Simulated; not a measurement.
# F_i (void) in AlN (F-43m), charge 0, part 2 of 2

Aim: the structure, spin and electronic states of F_i (void) in AlN (F-43m) with charge 0. The model is a cell of 54 host atoms with 1 F put in.

Plane-wave PAW DFT, r2SCAN; relaxation and single points of a defect supercell.

So far: The starting structure; Relaxing the atoms, r2SCAN.

## 3. Levels and charges at this geometry

Level of this step: plane-wave PAW DFT, r2SCAN; single point of a neutral defect supercell on the structure relaxed with r2SCAN; PAW set soft_1.

Defect states can disperse in a cell of this size, so the energy is taken again at a 2×2×2 shifted mesh, on the relaxed structure. This run also reports how far each state near the gap is spread, and the spin density at the nuclei.

The sampling is now a 2×2×2 shifted mesh.

q0_M1.point/input.yaml reads:

```yaml
crystal:
  checkpoint: "../q0_M1.relax.run"
  host: checkpoint
basis:
  ecutwfc: 500
  xc_grid: 2
hamiltonian:
  xc: r2scan
  pseudopotentials: { kind: paw, paw: { folder: soft_1 } }
kpoints:
  mp_grid: { grid: [2, 2, 2], shift: [0.5, 0.5, 0.5] }
magnetization:
  spin_polarized: true
  initial_magnetization: 1
  spin_locking: { lock_magnetization: hard }
scf:
  occupations: { method: fermi_dirac, width: 0.01 }
  max_iter: 80
output:
  forces: true
  eigenvalues: true
  charged_corrections:
    epsilon: 4.64
    static_epsilon: 8.51
    defect_position: [0.166667, 0.833333, 0.833333]
  eigenstates: { localisation: true }
  populations: true
  efg: {}
  band_densities: [{ bands: [v1, v1] }, { bands: [c1, c1] }]
  write_density: true
  write_potential: true
  volumetric_format: npy
checkpoint:
  read: "../q0_M1.relax.run"
  write: "../q0_M1.point.run"
  compress: false
  write_wavefunctions: false
  write_every: 100000
```

Run with:

```console
dft run input.yaml --threads 4 --pin off --max-ram 7536MiB --backend cpu --events-out ev --progress --plain --runs-dir out
```

Numbers of over 12 decimals in the logs are rounded to 6 here.

The log of the run:

```text
[...]
crystal.checkpoint: the structure is that of <dir>, a `relax` run, at its step 19: its result, under r2scan at a charge of 0 e; 55 atoms read, 0 with a starting moment; crystal.structure_sha256 for this input is
[...]
Crystal: 55 atoms, lattice volume = 563.102 Å³
Basis set: ecut = 500 eV, 14331 PW (Γ), exchange–correlation on 144×144×144 points (8 copies of the dense FFT grid, shifted against one another)
Bands: 167, of which v1, the nominal top of the filled ones, is band 112 counted from 1 (111 counted from 0)
Symmetry: 1 space group operations
[...]
k-points: 4 of 8 (time reversal used)
[...]
Stability of the state it starts from, as read at its close in the collinear treatment: not read, because the mixer in use, unlike msr1, does not test its closes by its own steps (another_mixer); its run was given moments
Starting moments: Σ|m| = 1 μB on 55 of 55 sites; this step starts from the density that it was given
[...]
SCF iter   9: F=-25873.492417 eV  HF=-25873.492417 eV  |F-HF|=8.05e-9  |Δ(HF+E_count)|=   1.05e-7  Δρ=1.66e-6 (↑1.66e-6 ↓1.65e-6)  dr2=3.68e-8  dr2_τ=7.03e-10  dr2_m=5.41e-10  M=1.000 μB ∫|m|=1.145 μB  ethr=4.48e-11  ⟨swp⟩=18.5  Hψ=9625  notcnv=0
SCF 1 converged in 9 iterations: F = -25873.492417 eV  dr2 = 3.68e-8
[...]
this state was not tested for a lower state beside it, because the mixer in use, unlike msr1, does not test its closes by its own steps (another_mixer; see scf.mixing.algorithm and scf.lower_state_search)
SCF converged after 9 iterations
Magnetization: 1.0000 μB (112.0000 up, 111.0000 down)
Absolute magnetization: 1.1471 μB (∫|ρ↑−ρ↓|, with the PAW one-centre terms)
[...]
Per-site moments (μB) at R_I (Å): [(-0.00244109, 0.766978), (0.000157506, 0.757956), (-6.706621857995676e-5, 0.757956), [... 52 left out ...]
Free energy (F): -25873.492417 eV
[...]
Internal energy: -25873.492417 eV  (E = F + TS)
E sigma→0 (E₀):  -25873.492417 eV
Fermi energy:    7.523617 (↑ 9.055693, ↓ 7.512722) eV
[...]
--- Forces (eV/Å), atoms counted from 1 ---
  atom   1  Al     0.05651094     0.01130017    -0.01976509
  atom   2  N     -0.05129629    -0.02392685    -0.01180921
  [... 2 atoms left out ...]
  atom   5  Al    -0.04202289     0.07480907     0.03110373
  atom   6  N     -0.05517399     0.07316451     0.01441275
  [... 6 atoms left out ...]
  atom  13  Al     0.02894694     0.02810371     0.05179384
  atom  14  N     -0.03974125    -0.04899665    -0.04260862
  [... 3 atoms left out ...]
  atom  18  N     -0.04863993    -0.05560204    -0.07054551
  [... 12 atoms left out ...]
  atom  31  Al    -0.01110307     0.00927543     0.03317727
  [... 3 atoms left out ...]
  atom  35  Al     0.06727187     0.05483396     0.05888597
  atom  36  N     -0.02569135    -0.04928982    -0.02656430
  [... 18 atoms left out ...]
  atom  55  F      0.02857227    -0.11857682    -0.00179832
  max |Σ_I F_I| component: 3.13e-2 eV/Å
--- PAW observables at the nuclei: V_zz in 10²¹ V/m², potentials from the cell's mean, atoms counted from 1 ---
  atom   1  Al V_zz =    +0.924320   η = 0.6570   by run symmetry: allowed
            electrostatic potential = -1230.655107 V   contact ρ = 10107.447497 e/Å³   contact ρ_s (e/Å³): all electrons -0.122694, valence -0.116280
  [... 6 lines on atoms farther from the defect left out ...]
  atom   5  Al V_zz =    +1.508439   η = 0.3842   by run symmetry: allowed
[...]
atom   6  N  V_zz =   +10.036505   η = 0.0539   by run symmetry: allowed
[...]
atom  13  Al V_zz =    +0.576614   η = 0.6699   by run symmetry: allowed
[...]
atom  14  N  V_zz =    -2.022410   η = 0.3883   by run symmetry: allowed
[...]
atom  18  N  V_zz =    +0.172646   η = 0.6792   by run symmetry: allowed
[...]
atom  31  Al V_zz =    +0.753985   η = 0.4953   by run symmetry: allowed
[...]
atom  35  Al V_zz =    +0.531709   η = 0.1988   by run symmetry: allowed
[...]
atom  36  N  V_zz =    -2.302861   η = 0.3625   by run symmetry: allowed
[...]
atom  55  F  V_zz =    -4.866606   η = 0.6033   by run symmetry: allowed
[...]
--- Band table (eV; the first three rows and the last of 8) ---
[...]
[... further k-points left out ...]
--- Löwdin populations: 55 sites ---
  site symbol       q [e]    m [muB]
     0     Al      1.8448    -0.0164
     1      N      6.0633     0.0006
  [... 2 atoms left out ...]
     4     Al      1.8898    -0.0206
     5      N      5.7614     0.7735
  [... 6 atoms left out ...]
    12     Al      1.8873     0.0001
    13      N      6.0631     0.0005
  [... 3 atoms left out ...]
    17      N      6.0446     0.0043
  [... 12 atoms left out ...]
    30     Al      1.8569    -0.0013
  [... 3 atoms left out ...]
    34     Al      1.8854    -0.0008
    35      N      6.0608     0.0149
  [... 18 atoms left out ...]
    54      F      7.4247     0.0481
  spilling = 0.007950 (of n_electrons = 223.000000)
--- Band densities, each state counted as filled ---
  window                                       electrons  max residual (eV)  cut levels
  bands: [v1, v1]                    1.000000 + 1.000000             4.2e-4           0
  bands: [c1, c1]                    1.000000 + 1.000000             1.7e-4           0
```

Run time: 2.2 min. Hardware: 4 threads of Arm Neoverse V1, shared host; peak memory 3 GiB.

Under r2SCAN at a 2×2×2 shifted mesh the largest force component on this structure is 0.12 eV/Å, so it isn't at rest in these settings.

States next to the filling edge at the first k-point, on the run's own zero (eigenstates.tsv). The participation number counts the atoms that a state is spread over, of 55; bands count from 0.

| spin | band | energy (eV) | occupation | participation | largest share on | share |
| --- | --- | --- | --- | --- | --- | --- |
| down | 105 | 6.498 | 1.00 | 26.4 | N2 | 0.10 |
| down | 106 | 6.529 | 1.00 | 24.0 | N38 | 0.12 |
| down | 107 | 6.588 | 1.00 | 32.2 | N14 | 0.07 |
| down | 108 | 6.632 | 1.00 | 28.8 | N36 | 0.06 |
| down | 109 | 6.810 | 1.00 | 27.2 | N2 | 0.08 |
| down | 110 | 6.854 | 1.00 | 25.6 | N14 | 0.08 |
| down | 111 | 8.349 | 0.00 | 2.9 | N6 | 0.58 |
| down | 112 | 11.858 | 0.00 | 42.8 | Al23 | 0.06 |
| down | 113 | 11.995 | 0.00 | 48.3 | Al17 | 0.03 |
| down | 114 | 12.059 | 0.00 | 48.7 | Al39 | 0.03 |
| down | 115 | 12.250 | 0.00 | 52.1 | N46 | 0.03 |
| up | 106 | 6.490 | 1.00 | 27.7 | N24 | 0.08 |
| up | 107 | 6.504 | 1.00 | 28.6 | N38 | 0.08 |
| up | 108 | 6.573 | 1.00 | 32.2 | N14 | 0.07 |
| up | 109 | 6.624 | 1.00 | 32.3 | N8 | 0.06 |
| up | 110 | 6.811 | 1.00 | 28.3 | N32 | 0.07 |
| up | 111 | 6.875 | 1.00 | 26.7 | N2 | 0.09 |
| up | 112 | 11.847 | 0.00 | 42.5 | Al23 | 0.06 |
| up | 113 | 11.964 | 0.00 | 47.4 | Al23 | 0.03 |
| up | 114 | 12.043 | 0.00 | 48.9 | Al39 | 0.03 |
| up | 115 | 12.227 | 0.00 | 51.6 | Al15 | 0.03 |
| up | 116 | 12.678 | 0.00 | 46.9 | Al23 | 0.06 |

Under r2SCAN at the first k-point of a 2×2×2 shifted mesh, the highest filled state is spin up, spread over 27 of 55 atoms, and the lowest empty one, 1.47 eV above it, is spin down, spread over 3 of 55 atoms.

Löwdin populations of the atoms near the centre, and their excess over far atoms of the same element, which can also hold differences between inequivalent host sites (the log counts sites from 0):

```
atom  distance from the centre (Å)  electrons  excess
 F55                          1.72      7.425       -
 N18                          1.90      6.045  -0.002
 N14                          1.95      6.063   0.017
 N36                          2.01      6.061   0.014
  N6                          2.06      5.761  -0.285
Al31                          2.13      1.857  -0.029
 Al1                          2.22      1.845  -0.041
Al13                          2.23      1.887   0.002
```

The largest moments in the atoms' spheres: N6 0.53, N48 0.06, F55 0.05, N42 0.05, N22 0.02, N36 0.01 μB.

Contact couplings A = (2/3) μ0 ge μB gN μN ρs / (2S h), for each element's most abundant magnetic isotope:

```
atom  isotope  distance from the centre (Å)  contact spin density (e/Å³)  A (MHz)
 F55      19F                          1.72                        0.331    206.1
  N6      14N                          2.06                        0.683     32.7
Al11     27Al                          3.85                       -0.177    -30.6
 Al5     27Al                          2.24                       -0.173    -29.8
 Al1     27Al                          2.22                       -0.123    -21.2
Al23     27Al                          2.31                      -0.0867    -15.0
 N48      14N                          4.74                        0.134      6.4
 N42      14N                          3.62                        0.126      6.1
Al53     27Al                          3.84                       0.0273      4.7
Al41     27Al                          4.85                       0.0266      4.6
```

Spin density in the ab plane at fractional z = 0.833, through the centre, with atoms of F within 0.45 Å of it.

Ten even steps from '0' (-0.01 e/Å³) to '9' (0.12 e/Å³), each cell a mean:
```
00210361000000000000000000
00010131000000000000000000
00000000000000000000000000
00000000000000000000000000
00000000000000000000000000
00000000000000000000000000
00000000000000000000000000
00000000000000000000000000
00000000000000000000000000
00000000000000000000000000
00000000000000000000000000
00000000000000001100000000
00000000000000001100000000
00000000000000000110000000
00000000000000000000000000
00000000000000000001100000
00000000000000000000100000
00000000000000000000000000
00000000000000000000000110
00000000000000000000001331
00100000000000000000001485
24310000000000001001001389
27720000000000001101100134
03630110000000000100100000
```
Columns run along a (9.3 Å), rows up along b (9.3 Å). Atoms in or near the plane, at fractional coordinates: F at (0.23, 0.94).

Electrostatic potential energy in the ab plane at fractional z = 0.833, through the centre, with atoms of F within 0.45 Å of it. With pseudopotentials it is smooth inside the atoms' cores, unlike the true potential.

Values in eV, 13 rows by 16 columns, each cell a mean:
```
10 10  9 -3 -7  4  9 10 10  8  8 10 10 10  8  8
10 11 11  9  3  5  9 11 11 10  9 10 11 12 10  9
 7 10 12 11 10  8  9 11 12 11  9  7 11 12 12 10
 0 -2 10 11 10  7  1  8 11 10  8 -3  3 10 10 10
 9  7  9  9  8  9  8  8 10  8  9  8  7 10  8  8
 9 11 12 11  9  9 11 12 11  9  8 10 11 11 10  8
 9 11 12 12 11  9 10 12 12 11  9  9 11 12 11 10
 0  2 11 11 11  4 -1  9 11 11  7 -2  6 11 11 10
 7  2  9  9  9  9  3  7  9  9  9  4  4 10  9  9
10 11 11 10  8  9 11 11 10  8  8 10 11 11  9  8
10 11 12 11 10  9 11 12 12 11  9 10 12 12 11  9
-3  8 11 11 10  8  5 11 12 11  8  2  9 12 11  0
 0  5  8  2  5  8  3  7 10 10  9 -1  2 10 10  7
```
Columns run along a (9.3 Å; values clipped at the 3rd and 97th percentile), rows up along b (9.3 Å). Atoms in or near the plane, at fractional coordinates: F at (0.23, 0.94).

Valence density in the ab plane at fractional z = 0.833, through the centre, with atoms of F within 0.45 Å of it. It is the smooth field of the valence electrons, not physical close to the nuclei.

Ten steps, logarithmic in the rise over the least value, from '0' (0.0 e/Å³) to '9' (4.7 e/Å³), each cell a mean:
```
34435899644443211245543212
12213699742222111122322111
11001367642111112211111112
32100024432100023332100123
55320013444210024554210134
66642013455431124666421134
67753112467642123577642124
56664212356653212466643123
34554211234543211245543212
12332211122332211122332111
21111112211111112211111112
33100012332100123332100123
55320023554310024554210134
66642113566531124666421134
67753113567643124677642124
56664212456653212466643113
34554211234543211345543212
12332211122332211122332211
21111111211111112211111222
42100012332100123332101244
65210013454310124554211356
76421113466531124676421357
77544443467653124677642246
66545776446653212466643224
```
Columns run along a (9.3 Å), rows up along b (9.3 Å). Atoms in or near the plane, at fractional coordinates: F at (0.23, 0.94).

From the caveats of place-levels on the r2SCAN run of this state at a 2×2×2 shifted mesh, each cut to its opening words:

- charge 0 (1 μB): its alignment with the host at atomic sites is doubtful: the mean over the far sites moves by -0.0786 eV from their farther parts to their nearer, more than [...]
- charge 0 (1 μB): its displacements don't fall off away from the defect: farther atoms stand 0.015 Å off the host's places
- charge 0 (1 μB): flagged: stability check not made

## 4. What came out

```json
{
 "charge": "0",
 "total moment": "1.00 μB, locked in the input",
 "energy gained in the first finished relaxation of this state as set up": "7.95 eV, from the start as set up",
 "largest displacement from the places given at the start": "1.71 Å",
 "neighbours of F55": "Al 1.78, Al 1.86, Al 2.02, Al 2.03, N 2.20, N 2.31, N 2.31, N 2.34, N 2.35 Å",
 "highest filled state at the first k-point": "spin up, spread over 27 of 55 atoms",
 "lowest empty state at the first k-point": "1.47 eV above it, spin down, spread over 3 of 55 atoms",
 "largest moment in an atom's sphere": "0.53 μB on N6",
 "largest contact hyperfine coupling": "206 MHz (19F, F55)"
}
```

What this shows: At charge 0 the cell relaxes by 7.95 eV from its start (a figure that depends in part on that start) in its first finished relaxation; after the last one (r2SCAN) atoms stand up to 1.71 Å from the places given at the start; at the first k-point the highest filled state is spread over 27 of 55 atoms and the lowest empty one lies 1.47 eV above it. place-levels (r2SCAN) holds charge 0 at 1 μB, and puts (0/−1) at 0.33 eV above the valence top, with a gap of 3.92 eV. The energy fell by 7.947 eV from the randomly displaced start; against the sites as typed, F55 ends farthest off, by 1.71 Å, once the mean shift is taken out. F55 ends 1.72 Å from where it was put, so the defect's name tells the start alone. Keep in mind: r2SCAN makes the gap too small and tends to spread out bound carriers; force components of up to 0.12 eV/Å remain in a run at the final settings.

[Logs are printed without paths, hosts, clocks, repeated set-up lines and the standing remarks that a program may print on its own settings, such as how far it seeks lower states.]

[Hosts, paths, dates, database ids (printed as entryN), source tags and the programs' standing remarks are cut or masked in the printed files.]

[A defect's name tells the site on which it was built; relaxed atoms can leave that site.]

[For some hosts the program warned that the k-mesh of the response run may be too coarse for force constants and the static dielectric constant; such warnings are not shown here.]
